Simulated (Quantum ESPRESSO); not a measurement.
# Bands by layer and vacuum level of monolayer H-MoSe2, strain -4 %, part 4 of 4

How far below the vacuum do the levels of monolayer H-MoSe2, strain -4 % lie, and where along the normal do they sit?

Quantum ESPRESSO 7.5; DFT, PBEsol, plane waves, ultrasoft GBRV pseudopotentials, scalar-relativistic.

So far, gap on the k-mesh (eV): step 2 (relaxation) 1.45.

### 5. Bands by layer (continued)

A(k,E), top over k along the path and E. Zero: valence-band maximum.

Ten even steps from '_' (0.01 eV⁻¹) to '@' (1.35 eV⁻¹), each cell a mean:
```
______..::::::::......::--::......::--------------::..______
______________..::--==**%%**==--::..____..::::::----________
......__________..--##@@%%@@%%==::....::....______..--......
..::::----------==++==......==++==++--................::::..
::::::..____..::----__________::--....::--::..______....::::
______..::::::::..______________..::::..____________________
____________________________________________________________
____________________________________________________________
..__________________________________________........____....
____............................______..::------::....______
__________::==++====++++==++++++==----::....::::::__________
______..----::::::--..........::==++--::..______..::________
__..::::..::..__::....::--::......::--==--::::..::----....__
::::....::..__::..::----------::______::::--------::----::::
::::::--....::::--::..________::--..________......::--==--::
++**##**++======..______________..==::______________..--++++
::--....::==::______________________--==::::::::::::::::--::
--..__..::....________________________::::..____________..--
==--====--::......______________......::::--::::::......--==
------..__________................______::::::::::--==++==--
______________________......______________..--------::______
____________________________________________________________
```
Columns: k along the path (Å⁻¹) from 0 to 3.14; rows upwards: E (eV) from -6.80 to 4.38.

A(k,E), middle over k along the path and E. Zero: valence-band maximum.

Ten even steps from '0' (0.01 eV⁻¹) to '9' (1.39 eV⁻¹), each cell a mean:
```
000111110000000001111111111000
210000001112321110001111221112
345421000233233210121111135543
123576543320002334422478764321
554211222200000121247754444455
111233221000000012321000000011
000001100000000000000000000000
000000000000000000000000000000
542000000000000000000000012345
123443211111211110011111122211
000011243345554335633332200000
000000134532222563222100010000
000001101259996211111000011000
100010011342124400011111101111
001100113200000231000000111110
233332231000000013100000001122
010012200000000000222233333210
000001110000000000110000000000
001112222100000023220000000000
000000001232123310001000000110
000000000001211000000010000000
000000000000000000000000000000
```
Columns: k along the path (Å⁻¹) from 0 to 3.14; rows upwards: E (eV) from -6.80 to 4.38.

Peaks of A(k,E) at the labelled points: for each region the eleven nearest the zero at most, each over 6 % of that point's highest, and the highest may be left out; weight and spread sum the levels within three half widths or 0.3 eV, so near peaks share levels. Peaks of the spectral function, the first 40 of 72 rows:

```tsv
point	weight on	E (eV)	A (1/eV)	weight near the peak	rms spread of levels (eV)
K	total	-5.52	2.33	1	0
K	total	-4.96	2.438	1	0
K	total	-4.36	2.397	1	0
K	total	-3.38	3.851	2	0.057
K	total	-2.42	2.263	1	0
K	total	0	2.171	1	0
K	total	1.98	2.46	2	0.189
K	total	2.34	2.479	2	0.189
K	total	3.4	2.218	1	0
K	top	-5.52	0.65	0.274	0
K	top	-4.96	0.82	0.343	0
K	top	-4.36	0.756	0.315	0
K	top	-3.36	1.284	0.66	0.055
K	top	-2.42	0.652	0.286	0
K	top	0	0.264	0.119	0
K	top	2.34	0.631	0.353	0.151
K	top	3.4	0.384	0.171	0
K	middle	-5.52	0.221	0.096	0
K	middle	-4.96	0.136	0.046	0
K	middle	-4.36	0.291	0.123	0
K	middle	-3.44	0.689	0.321	0.023
K	middle	-2.42	0.285	0.123	0
K	middle	0	1.28	0.597	0
K	middle	1.96	1.102	0.686	0.172
K	middle	2.32	0.605	0.686	0.172
K	middle	3.4	1.01	0.463	0
Γ	total	-5.86	2.139	1	0
Γ	total	-2.34	2.725	3	0.19
Γ	total	-1.96	4.623	3	0.19
Γ	total	-0.82	5.999	3	0.043
Γ	total	3.36	5.952	4	0.104
Γ	total	3.5	5.976	4	0.104
Γ	total	4.28	2.67	2	0.216
Γ	top	-5.86	0.435	0.203	0
Γ	top	-2.36	0.761	0.53	0.196
Γ	top	-1.96	0.539	0.53	0.196
Γ	top	-0.82	1.099	0.553	0.045
Γ	top	3.5	2.124	1.399	0.104
Γ	top	4.28	0.588	0.508	0.21
Γ	middle	-5.86	0.781	0.366	0
```

States with weight above 0.08 nearest the zero at K of the zone, within the window kept, -6.2 to 4.4 eV (levels that the program groups as degenerate share a row):

```tsv
E (eV)	weight, total	weight, top	weight, middle
-5.52	1.00	0.27	0.10
-4.97	1.00	0.34	0.05
-4.36	1.00	0.32	0.12
-3.44	1.00	0.24	0.31
-3.33	1.00	0.42	0.01
-2.42	1.00	0.29	0.12
0.00	1.00	0.12	0.60
1.96	1.00	0.07	0.48
2.34	1.00	0.28	0.20
3.40	1.00	0.17	0.46
```

States with weight above 0.08 nearest the zero at Γ of the zone, within the window kept, -6.2 to 4.4 eV (levels that the program groups as degenerate share a row):

```tsv
E (eV)	weight, total	weight, top	weight, middle
-5.86	1.00	0.20	0.37
-2.36	1.00	0.33	0.04
-1.96	2.00	0.20	1.05
-0.86	2.00	0.34	0.42
-0.77	1.00	0.22	0.23
3.31	2.00	0.66	0.21
3.52	2.00	0.74	0.33
4.28	1.00	0.19	0.01
```

States with weight above 0.08 nearest the zero at M of the zone, within the window kept, -6.2 to 4.4 eV (levels that the program groups as degenerate share a row):

```tsv
E (eV)	weight, total	weight, top	weight, middle
-5.36	1.00	0.37	0.04
-4.07	1.00	0.21	0.36
-2.72	1.00	0.22	0.15
-2.27	1.00	0.32	0.10
-0.84	1.00	0.18	0.32
-0.30	1.00	0.36	0.06
2.40	1.00	0.04	0.75
2.59	1.00	0.16	0.39
3.68	1.00	0.24	0.16
4.33	1.00	0.32	0.17
```

### 6. Outcome

```
ionisation potential          : 5.23 eV
electron affinity (Kohn–Sham) : 3.78 eV
```

The valence top of monolayer H-MoSe2, strain -4 % lies 5.23 eV below the vacuum and the lowest empty level 3.78 eV. The gap on the path is indirect, from K to a point between K and Γ. The strain counts from the parent's lattice, not from this functional's own. The affinity uses the Kohn–Sham gap, which is too small, so the true affinity is lower and the true ionisation potential usually higher.

Wall times in the study that this comes from, which may hold more runs than are used here (MoSe2, 3 atoms, cutoff 544.2 eV), on shared hosts:

| program | run | level | k-mesh | hardware | wall time |
| --- | --- | --- | --- | --- | --- |
| Quantum ESPRESSO's pw.x | relaxation of atoms | PBEsol+D3(BJ) | 12×12×1 | 4 MPI ranks of Intel Xeon Platinum 8375C at 2.90GHz (Ice Lake) | 46 s |
| Quantum ESPRESSO's pw.x | SCF | PBEsol | 12×12×1 | 4 MPI ranks of Intel Xeon Platinum 8375C at 2.90GHz (Ice Lake) | 16 s |
| Quantum ESPRESSO's pp.x and average.x | post-processing | PBEsol | 12×12×1 | 1 thread of Intel Xeon Platinum 8375C at 2.90GHz (Ice Lake) | 2.8 s |
| Quantum ESPRESSO's pw.x | bands at fixed density | PBEsol | – | 4 MPI ranks of Intel Xeon Platinum 8375C at 2.90GHz (Ice Lake) | 22 s |

Each time is that of one step. Some steps read the files of earlier runs, which need not all be listed here.

[Logs are printed without paths, hosts, clocks, repeated set-up lines and the standing remarks that a program may print on its own settings, such as how far it seeks lower states.]

[Hosts, paths, dates, database ids (printed as entryN), source tags and the programs' standing remarks are cut or masked in the printed files.]

[Maps of the electrostatic potential energy from the unnamed code leave out the sawtooth potential of an applied field or a dipole correction, so their vacuum need not be flat; work functions include it.]
